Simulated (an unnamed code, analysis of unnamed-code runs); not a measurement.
# V_H in MgH2 (P4_2/mnm): configuration coordinates and capture (+1/0), part 2 of 2

Aim: the energy curves of two charge states of V_H in MgH2 (P4_2/mnm) along the line between their structures, and what follows for transitions and capture. Model: a cell of 96 host atoms with 1 H taken out, both states relaxed beforehand.

unnamed code; plane-wave PAW DFT, PBEsol; two charge states of a defect supercell on the line between their minima, with what follows for optical transitions and capture.

So far. Step 7 (The coupling): The largest couplings of the defect level to single states of the window: v3 (-2.29 eV) 0.045, c2 (+1.49 eV) 0.044, c6 (+2.81 eV) 0.032, v5 (-2.49 eV) 0.018, c8 (+2.84 eV) 0.0021. Step 8 (Masses of the carriers): Second differences of the edge levels at 0.03 Å⁻¹, averaged as inverse masses over directions and degenerate bands, give 0.47 mₑ for electrons and 0.95 mₑ for holes (no spin–orbit coupling). They enter the Sommerfeld factor and the thermal velocity alone.

### 9. Capture of an electron, charge +1 to 0

The curves, the energy released (gap less level) and the coupling give the rate of capture by emission of many phonons. The lines are broadened by 0.8 of the final state's quantum from a parabola through all points (the command fits its own curves, starred points included); the degeneracy counts equivalent final structures from the two point groups; the ions beyond the cell enter as one more mode, at the host's longitudinal optical energy from its linear-response run.

cc1.electron.yaml

```yaml
curves:
  runs:
    initial: [cc1.qp1.lm1.run, cc1.qp1.lm0.5.run, cc1.qp1.l0.run, cc1.qp1.l0.25.run, cc1.qp1.l0.5.run, cc1.qp1.l0.75.run, cc1.qp1.l1.run, cc1.qp1.l1.5.run, cc1.qp1.l2.run]
    final: [cc1.q0_M1.lm1.run, cc1.q0_M1.lm0.5.run, cc1.q0_M1.l0.run, cc1.q0_M1.l0.25.run, cc1.q0_M1.l0.5.run, cc1.q0_M1.l0.75.run, cc1.q0_M1.l1.run, cc1.q0_M1.l1.5.run, cc1.q0_M1.l2.run]
    polar_host:
      electronic_epsilon: 4.18
      static_epsilon: 10.63
      phonon_energy: "134.9 meV"
energy_released: "1.076 eV"
coupling: 0.031
coupling_at: final
degeneracy: 1
carrier:
  effective_mass: 0.473
  charge_ratio: -1
  epsilon: 10.63
temperatures: [77, 250, 300, 350, 400, 500]
broadening: "19.7 meV"
```

The run is started by

```bash
$ dft capture-carriers cc1.electron.yaml
```

Run time: 0.3 s. Hardware: 4 threads of Intel Xeon 6975P-C (Granite Rapids), shared host.

The same call with one choice changed, at 300 K:

```tsv
change	C (cm³/s)	ratio to the first
none	2.29e-07	1
a broadening of 1.2 phonon quanta	2.30e-07	1.0
no polar mode of the host	2.53e-13	1.1e-6
1.276 eV released, off the level's value on purpose (wrong on purpose)	6.32e-08	0.28
```

The fitted parabolas miss points or take in starred ones, and a rate that needs many phonons depends steeply on them.

### 10. Capture of a hole, charge 0 to +1

The curves, the energy released (the level) and the coupling give the rate of capture by emission of many phonons. The lines are broadened by 0.8 of the final state's quantum from a parabola through all points (the command fits its own curves, starred points included); the degeneracy counts equivalent final structures from the two point groups; the ions beyond the cell enter as one more mode, at the host's longitudinal optical energy from its linear-response run.

cc1.hole.yaml

```yaml
curves:
  runs:
    initial: [cc1.q0_M1.lm1.run, cc1.q0_M1.lm0.5.run, cc1.q0_M1.l0.run, cc1.q0_M1.l0.25.run, cc1.q0_M1.l0.5.run, cc1.q0_M1.l0.75.run, cc1.q0_M1.l1.run, cc1.q0_M1.l1.5.run, cc1.q0_M1.l2.run]
    final: [cc1.qp1.lm1.run, cc1.qp1.lm0.5.run, cc1.qp1.l0.run, cc1.qp1.l0.25.run, cc1.qp1.l0.5.run, cc1.qp1.l0.75.run, cc1.qp1.l1.run, cc1.qp1.l1.5.run, cc1.qp1.l2.run]
    polar_host:
      electronic_epsilon: 4.18
      static_epsilon: 10.63
      phonon_energy: "134.9 meV"
energy_released: "2.398 eV"
coupling: 0.0319
coupling_at: initial
degeneracy: 1
carrier:
  effective_mass: 0.954
  charge_ratio: 0
  epsilon: 10.63
temperatures: [77, 100, 200, 300, 400, 600]
broadening: "24.0 meV"
```

The run is started by

```bash
$ dft capture-carriers cc1.hole.yaml
```

It took 0.4 s on 4 threads.

The same call with one choice changed, at 300 K:

```tsv
change	C (cm³/s)	ratio to the first
none	6.22e-13	1
a broadening of 0.1 phonon quanta (wrong on purpose)	6.00e-13	0.97
no polar mode of the host	6.22e-19	1.0e-6
2.598 eV released, off the level's value on purpose (wrong on purpose)	7.67e-14	0.12
```

The fitted parabolas miss points or take in starred ones, and a rate that needs many phonons depends steeply on them.

### 11. Results

```
level (plus 1/0) above the valence top   : 2.40 eV
ΔQ                                       : 2.56 amu½ Å
relaxation energy of charge plus 1       : 0.70 eV
relaxation energy of charge 0            : 0.60 eV
effective phonon of charge 0             : 31 meV
Huang–Rhys factor of charge 0            : 19.8
vertical level, plus 1 to 0              : 3.28 eV above the valence top
vertical level, 0 to plus 1              : 1.41 eV above the valence top
coupling to the filled band states v2 v3 : 0.032 eV amu⁻½ Å⁻¹
coupling to the empty band states c1 c2  : 0.031 eV amu⁻½ Å⁻¹
```

In words: A change of charge +1/0 moves the atoms by ΔQ = 2.56 amu½ Å and the cell's lattice takes up 0.70 eV (charge +1) and 0.60 eV (charge 0). From the lower to the upper state's minimum the largest moves are 0.26 to 0.29 Å, by 3 Mg atoms, 1.9 to 2.0 Å from the defect's centre. One parabola misses the points of the lower curve by much, through anharmonicity or a point on another state, so phonon energy and S are rough. From the cell's curves alone, an electron falling from the conduction bottom emits at 0.47 eV, and lifting it back takes 1.78 eV. For 0 to +1, the corrected one-particle levels (2.15 and 0.85 eV) miss the vertical level from total energies (1.41 eV) by up to 0.74 eV; PBEsol's curvature in the occupation and the error of the finite-size corrections both go into that miss. With the corrections the emission is 0.20 eV, not 0.47: the difference comes from what the ions beyond the cell would take up later and the corrections and alignments at the two structures. The electron coefficient changes by a factor of 1.0 with a broadening of 1.2 phonon quanta and 1.1e-6 with no polar mode of the host. The command's parabolas miss the computed points by half a phonon quantum or more, or take in starred points, so crossing and rate of the electron are rough. Capture of an electron releases 1.08 eV; the fitted curves cross only beyond the computed points (the host's polar mode, which takes up energy too, isn't in these curves), and C is 2.3e-07 cm³/s at 300 K: an efficient trap (1e-9 cm³/s and more). The hole coefficient changes by a factor of 1.0e-6 with no polar mode of the host. The command's parabolas miss the computed points by half a phonon quantum or more, or take in starred points, so crossing and rate of the hole are rough. Capture of a hole releases 2.40 eV; the fitted curves cross only beyond the computed points (the host's polar mode, which takes up energy too, isn't in these curves), and C is 6.2e-13 cm³/s at 300 K: of the order of radiative capture (about 1e-13 cm³/s). The band states that the cell holds at the zone centre lie 0.26 eV farther apart than the gap, either because an edge doesn't fold onto this point or because the defect and the small cell push them apart; a coupling or rate may be that of a state off the edge. One coordinate stands for all modes. Where the curves cross high up or not at all, a rate falls steeply with the energy released, so the functional's gap error can move it by orders of magnitude. Ions beyond the cell can't answer the change of charge, so relaxation energies and S on the line, which come from uncorrected cell energies, are too small in ionic hosts, in small cells by a factor that can pass two. The runs told in this session's steps took 4 min of wall time together, on 4 threads. Limits: sampling at the zone centre alone can move energies of charged and open-shell states by tenths of an eV or more in cells of this size; PBEsol makes the gap too small and tends to spread out bound carriers.

[Logs are printed without paths, hosts, clocks, repeated set-up lines and the standing remarks that a program may print on its own settings, such as how far it seeks lower states.]

[Hosts, paths, dates, database ids (printed as entryN), source tags and the programs' standing remarks are cut or masked in the printed files.]

[For some hosts the program warned that the k-mesh of the response run may be too coarse for force constants and the static dielectric constant; such warnings are not shown here.]
